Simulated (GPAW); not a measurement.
**Optical response of MnHg**

Aim: the dielectric function of MnHg, and the optical constants that follow from it.

Method: DFT, RPBE, plane-wave PAW (GPAW data sets), scalar-relativistic, RPA, optical limit, in GPAW 26.7.0.

## (1) Set-up

Symmetry: P4/mmm, No. 123, tetragonal system. Conventional cell: a = 3.288 Å, b = 3.288 Å, c = 3.313 Å, α = 90.00°, β = 90.00°, γ = 90.00°. Nearest to Hg lie 8 Mn at 2.85 Å. Nearest to Mn lie 8 Hg at 2.85 Å. Farther neighbours are not listed.

## (2) Ground state

The self-consistent density comes first; it also tells whether there is a gap, which decides the occupations and the need for a Drude term.

This step: DFT, RPBE, plane-wave PAW (GPAW data sets), scalar-relativistic, ground state (GPAW 26.7.0).

gs.py

```python
from ase import Atoms
from ase.dft.bandgap import bandgap
from gpaw import GPAW, PW, FermiDirac

atoms = Atoms(['Hg', 'Mn'],
              cell=[[3.288000000000, 0.000000000000, 0.000000000000],
                    [0.000000000000, 3.288000000000, 0.000000000000],
                    [0.000000000000, 0.000000000000, 3.313000000000]],
              scaled_positions=[[0.000000000000, 0.000000000000, 0.000000000000],
                                [0.500000000000, 0.500000000000, 0.500000000000]],
              pbc=[True, True, True])
atoms.set_initial_magnetic_moments([0.0, 4.0])
atoms.calc = GPAW(mode=PW(500), xc='RPBE', kpts={'size': (7, 7, 7), 'gamma': True},
                  occupations=FermiDirac(0.05), maxiter=150, txt='gs.txt')
print('energy (eV)', atoms.get_potential_energy())
print('Fermi level (eV)', atoms.calc.get_fermi_level())
print('valence electrons', atoms.calc.get_number_of_electrons())
print('gap (eV)', bandgap(atoms.calc, output=None)[0])
print('direct gap (eV)', bandgap(atoms.calc, direct=True, output=None)[0])
print('moments', atoms.get_magnetic_moments().round(3).tolist())
atoms.calc.write('gs.gpw')
```

Started as:

```bash
$ OMP_NUM_THREADS=1 python gs.py
```

Numbers of over 12 decimals in the logs are rounded to 6 here.

Output:

```text
__  _  _
 | _ |_)|_||  |
 |__||  | ||/\| - 26.7.0

Versions:
  Python: 3.12.14
  ASE:    3.29.0
  Numpy:  2.5.5
  Scipy:  1.18.1
  Libxc:  7.0.0

Input parameters:
  mode=PW(ecut=500.0),
  kpts=MonkhorstPack(size=(7, 7, 7), gamma=True),
  maxiter=150,
  occupations=Occupations(name='fermi-dirac', width=0.05, fixmagmom=False),
  xc=XC(name='RPBE')

Diagonalizing LCAO Hamiltonian
Converting LCAO to pw mode
   .-------.
  /|       |
 * |       |
 | |  Mn   |
 | .-------.
 |/       /
 Hg------*

Atoms  # Å, Bohr magnetons
|   | symbol |        x |        y |        z |    initial magnetic moments |
| 0 |     Hg | 0.000000 | 0.000000 | 0.000000 | ( 0.0000,  0.0000,  0.0000) |
| 1 |     Mn | 1.644000 | 1.644000 | 1.656500 | ( 0.0000,  0.0000,  4.0000) |

Unit cell  # Å
| periodic |        x |        y |        z |  lengths |    angles |
|      yes | 3.288000 | 0.000000 | 0.000000 | 3.288000 | 90.000000 |
|      yes | 0.000000 | 3.288000 | 0.000000 | 3.288000 | 90.000000 |
|      yes | 0.000000 | 0.000000 | 3.313000 | 3.313000 | 90.000000 |

Number of symmetries: 16
Symmetry operations  # r_c * U_cc + t_c -> r_c
|    | kind |            matrix            |
|  0 |  E   |  1, 0, 0,  0, 1, 0,  0, 0, 1 |
|  1 |  σ   |  1, 0, 0,  0, 1, 0,  0, 0,-1 |
|  2 |  σ   |  1, 0, 0,  0,-1, 0,  0, 0, 1 |
|  3 |  C2  |  1, 0, 0,  0,-1, 0,  0, 0,-1 |
|  4 |  σ   |  0, 1, 0,  1, 0, 0,  0, 0, 1 |
|  5 |  C2  |  0, 1, 0,  1, 0, 0,  0, 0,-1 |
|  6 |  C4  |  0, 1, 0, -1, 0, 0,  0, 0, 1 |
|  7 |  S4  |  0, 1, 0, -1, 0, 0,  0, 0,-1 |
|  8 |  C4  |  0,-1, 0,  1, 0, 0,  0, 0, 1 |
|  9 |  S4  |  0,-1, 0,  1, 0, 0,  0, 0,-1 |
| 10 |  σ   |  0,-1, 0, -1, 0, 0,  0, 0, 1 |
| 11 |  C2  |  0,-1, 0, -1, 0, 0,  0, 0,-1 |
| 12 |  σ   | -1, 0, 0,  0, 1, 0,  0, 0, 1 |
| 13 |  C2  | -1, 0, 0,  0, 1, 0,  0, 0,-1 |
| 14 |  C2  | -1, 0, 0,  0,-1, 0,  0, 0, 1 |
| 15 |  i   | -1, 0, 0,  0,-1, 0,  0, 0,-1 |

BZ-sampling:
  Number of BZ points: 343
  Number of IBZ points: 40

  Monkhorst-Pack size: [7, 7, 7]
  Monkhorst-Pack shift: [0, 0, 0]

K-points  # in reciprocal-cell coordinates
|     |                                coordinates |     weight |
|   0 | (  0.00000000,   0.00000000,   0.00000000) | 0.00291545 |
|   1 | (  0.00000000,   0.00000000,   0.14285714) | 0.00583090 |
|   2 | (  0.00000000,   0.00000000,   0.28571429) | 0.00583090 |
|   3 | (  0.00000000,   0.00000000,   0.42857143) | 0.00583090 |
|   4 | (  0.14285714,   0.00000000,   0.00000000) | 0.01166181 |
|   5 | (  0.14285714,   0.00000000,   0.14285714) | 0.02332362 |
|   6 | (  0.14285714,   0.00000000,   0.28571429) | 0.02332362 |
|   7 | (  0.14285714,   0.00000000,   0.42857143) | 0.02332362 |
|   8 | (  0.14285714,   0.14285714,   0.00000000) | 0.01166181 |
|   9 | (  0.14285714,   0.14285714,   0.14285714) | 0.02332362 |
| ... |                                            |            |
|  39 | (  0.42857143,   0.42857143,   0.42857143) | 0.02332362 |

Plane wave coefficients: 923
Cutoff: 500.0 eV

Spin-components: 2 (collinear spins)
Bands:           25
Projectors:      12
Spin-degeneracy: 1
Datatype:        complex128

Parallelization:
  kpt:    1
  domain: 1
  band:   1

Density:
  Valence electrons: 33.0
  Components: 2
  Grid points: [18 18 18]
  Charge: 0.0  # |e|

Potential:
  Grid points: [18 18 18]

species:
  Hg:
    name:    Mercury
    id:
    Z:       80.0
    valence: 18
    core:    62
    charge:  0.0  # [|e|]
    compensation charges:
      type: gauss
      rc: 0.41  # [Å]
      lmax: 2
    cutoffs:
      filter: 2.17  # [Å]
      core: 2.06  # [Å]
    projectors
    | kind |    occ | energy [eV] | rcut [Å] |
    |   6s |  2.000 |      -6.675 |    1.307 |
    |   5p |  6.000 |     -66.504 |    1.291 |
    |   6p |  0.000 |      -1.053 |    1.291 |
    |   5d | 10.000 |      -9.841 |    1.302 |
    |    s |        |      20.536 |    1.307 |
    |    d |        |      17.370 |    1.302 |

    Using partial waves for Hg as LCAO basis

  Mn:
    name:    Manganese
    id:
    Z:       25.0
    valence: 15
    core:    10
    charge:  0.0  # [|e|]
    compensation charges:
      type: gauss
      rc: 0.38  # [Å]
      lmax: 2
    cutoffs:
      filter: 2.14  # [Å]
      core: 0.86  # [Å]
    projectors
    | kind |    occ | energy [eV] | rcut [Å] |
    |   3s |  2.000 |     -85.954 |    1.275 |
    |   4s |  2.000 |      -5.040 |    1.275 |
    |   3p |  6.000 |     -54.618 |    1.281 |
    |   4p |  0.000 |      -1.367 |    1.281 |
    |   3d |  5.000 |      -6.715 |    1.138 |
    |    d |        |      20.497 |    1.138 |

    Using partial waves for Mn as LCAO basis

Reference energy: -564689.963678  # eV

eigensolver:
  PPCG
  Converge bands: occupied
  niter=2

density mixing:
  MSR1-Mixer
  Pratt-step length: 0.05
  Maximum mixing coefficient: 0.75
  Old densities: 10
  SVD Regularization: 0.005
  Good broyden scale: 1.0
  Trust region scale: 1.0
  Backstep threshold: 4.0
  History deletion threshold: 6.0
  Fourier metric: weight=20.0, sigma=0.015

occupation numbers:
  Fermi-Dirac:
    width: 0.0500  # eV

poisson solver:
  ecut: 4000.0  # eV

xc functional:
  name: RPBE with 2 nearest neighbor stencil

convergence criteria:
- Maximum [total energy] change in last 3 cyles: 0.0005 eV / valence electron
- Maximum integral of absolute [dens]ity change: 0.0001 electrons / valence electron
- Maximum integral of absolute [eigenst]ate change: 4e-08 eV^2 / valence electron
maximum number of iterations: 150

SCF iterations
|iter     |      energy | eigst |  dens |  magmom |
|iter:   1||   -9.999102 | +0.10 |       |  +4.0040|
|iter:   2||   -9.516749 | -1.96 | -1.19 |  +3.9794|
|iter:   3||   -9.011107 | -2.15 | -1.30 |  +3.9119|
|iter:   4||   -9.021949 | -3.21 | -1.63 |  +3.8972|
|iter:   5||   -9.058775 | -2.83 | -1.75 |  +3.8867|
|iter:   6||   -9.082713 | -2.54 | -2.01 |  +3.8872|
|iter:   7||   -9.083631 | -3.87 | -2.69 |  +3.8939|
|iter:   8||   -9.084104c| -3.99 | -2.93 |  +3.9058|
|iter:   9||   -9.084125c| -5.61 | -3.96 |  +3.9072|
|iter:  10||   -9.084135c| -6.98 | -4.16c|  +3.9076|
|iter:  11||   -9.084134c| -7.46c| -4.52c|  +3.9075|

Converged in 11 steps
SCF loop duration: 31.887 s (2.899 s/step)
Energy contributions relative to reference atoms: (reference = -564689.963678)

Energy contributions:
  Kinetic:          25.572542
  Coulomb:         -18.390958
  Zero:             -1.894120
  External:          0.000000
  Xc:              -14.368619
  Entropy:          -0.005958
  Spinorbit:         0.000000
  ----------------------------
  Free energy:      -9.087113
  Extrapolated:     -9.084134

dipole moment: (-11.485987, -11.485987, -11.573319)  # |e|*Ang

Total magnetic moment: (0.000000, 0.000000, 3.907488)

Local magnetic moments
|        x |        y |         z |
| 0.000000 | 0.000000 | -0.036337 |  # Hg   0
| 0.000000 | 0.000000 |  3.745898 |  # Mn   1

Fermi level: 8.791
Eigenvalues  # (at kpt = [0.000, 0.000, 0.000])
| band index |      eig [eV] | occ [0-1] |      eig [eV] | occ [0-1] |
|          0 |       -72.741 |     1.000 |       -68.574 |     1.000 |
|        ... |               |           |               |           |
|          8 |         0.292 |     1.000 |         0.306 |     1.000 |
|          9 |         0.303 |     1.000 |         0.319 |     1.000 |
|         10 |         1.465 |     1.000 |         1.520 |     1.000 |
|         11 |         1.465 |     1.000 |         1.520 |     1.000 |
|         12 |         1.484 |     1.000 |         1.538 |     1.000 |
|         13 |         5.745 |     1.000 |         9.158 |     0.001 |
|         14 |         5.759 |     1.000 |         9.178 |     0.000 |
|         15 |         6.698 |     1.000 |        10.327 |     0.000 |
|         16 |         6.698 |     1.000 |        10.327 |     0.000 |
|         17 |         6.701 |     1.000 |        10.340 |     0.000 |
|         18 |        13.511 |     0.000 |        13.857 |     0.000 |
|         19 |        13.727 |     0.000 |        14.073 |     0.000 |
|         20 |        13.727 |     0.000 |        14.073 |     0.000 |
|         21 |        17.785 |     0.000 |        19.003 |     0.000 |
|         22 |        19.953 |     0.000 |        20.944 |     0.000 |
|        ... |               |           |               |           |
|         24 |        29.663 |     0.000 |        25.406 |     0.000 |

No gap
No difference between direct/indirect transitions

--- standard output ---
energy (eV) -9.084134
Fermi level (eV) 8.791466
valence electrons 33.0
gap (eV) 0.0
direct gap (eV) 0.0
moments [-0.036, 3.746]
```

Run time: 34 s. Hardware: 1 thread of Arm Neoverse V2, shared host; peak memory 0.17 GiB.

Numbers from this step:

- energy: -9.084 eV
- Fermi energy: 8.791 eV
- electrons: 33
- site moments: -0.036, 3.746 μB

There are states at the Fermi level within the smearing, so the occupations stay smeared and the carriers get a Drude term.

## (3) Bands for the response

At the fixed density, many empty bands are solved on the mesh of the response, since the spectrum sums over them.

This step: DFT, RPBE, plane-wave PAW (GPAW data sets), scalar-relativistic, bands at fixed density (GPAW 26.7.0).

nscf.py

```python
from ase.dft.bandgap import bandgap
from gpaw import GPAW, FermiDirac

calc = GPAW('gs.gpw').fixed_density(kpts={'size': (12, 12, 12), 'gamma': True}, nbands=43, convergence={'bands': 37},
                                    occupations=FermiDirac(0.05), txt='nscf.txt')
print('gap (eV)', bandgap(calc, output=None)[0])
print('direct gap (eV)', bandgap(calc, direct=True, output=None)[0])
print('top band over the Fermi level (eV)', min(calc.get_eigenvalues(kpt=k)[36] for k in range(len(calc.get_ibz_k_points()))) - calc.get_fermi_level())
calc.write('full.gpw', mode='all')
```

Started as:

```bash
$ OMP_NUM_THREADS=1 python nscf.py
```

Output:

```text
Diagonalizing LCAO Hamiltonian
Converting LCAO to pw mode
convergence criteria:
- Maximum integral of absolute [eigenst]ate change: 4e-08 eV^2 / valence electron
maximum number of iterations: 150

SCF iterations
|iter     |      energy | eigst |  dens |  magmom |
|iter:   1||             | +3.12 |       |  +3.9075|
|iter:   2||             | +1.69 |       |  +3.9075|
|iter:   3||             | +0.72 |       |  +3.9075|
|iter:   4||             | -0.40 |       |  +3.9075|
|iter:   5||             | -1.38 |       |  +3.9075|
|iter:   6||             | -2.29 |       |  +3.9075|
|iter:   7||             | -3.15 |       |  +3.9075|
|iter:   8||             | -4.01 |       |  +3.9075|
|iter:   9||             | -4.92 |       |  +3.9075|
|iter:  10||             | -5.81 |       |  +3.9075|
|iter:  11||             | -6.72 |       |  +3.9075|
|iter:  12||             | -7.44c|       |  +3.9075|
SCF steps: 12
  __  _  _
 | _ |_)|_||  |
 |__||  | ||/\| - 26.7.0

Versions:
  Python: 3.12.14
  ASE:    3.29.0
  Numpy:  2.5.5
  Scipy:  1.18.1
  Libxc:  7.0.0

Input parameters:
  mode=PW(ecut=500.0),
  convergence={'bands': 37},
  gpts=array([18, 18, 18]),
  kpts=MonkhorstPack(size=(12, 12, 12), gamma=True),
  maxiter=150,
  nbands=43,
  occupations=Occupations(name='fermi-dirac', width=0.05, fixmagmom=False),
  parallel={},
  xc=XC(name='RPBE')

--- standard output ---
gap (eV) 0.0
direct gap (eV) 0.0
top band over the Fermi level (eV) 28.046360
```

Run time: 4.5 min. Hardware: 1 thread; peak memory 0.45 GiB.

[end of part 1 of 2]

[Machine, clock and banner lines and Python warnings are left out of the logs.]

[Logs are printed without paths, hosts, clocks, repeated set-up lines and the standing remarks that a program may print on its own settings, such as how far it seeks lower states.]

[Hosts, paths, dates, database ids (printed as entryN), source tags and the programs' standing remarks are cut or masked in the printed files.]
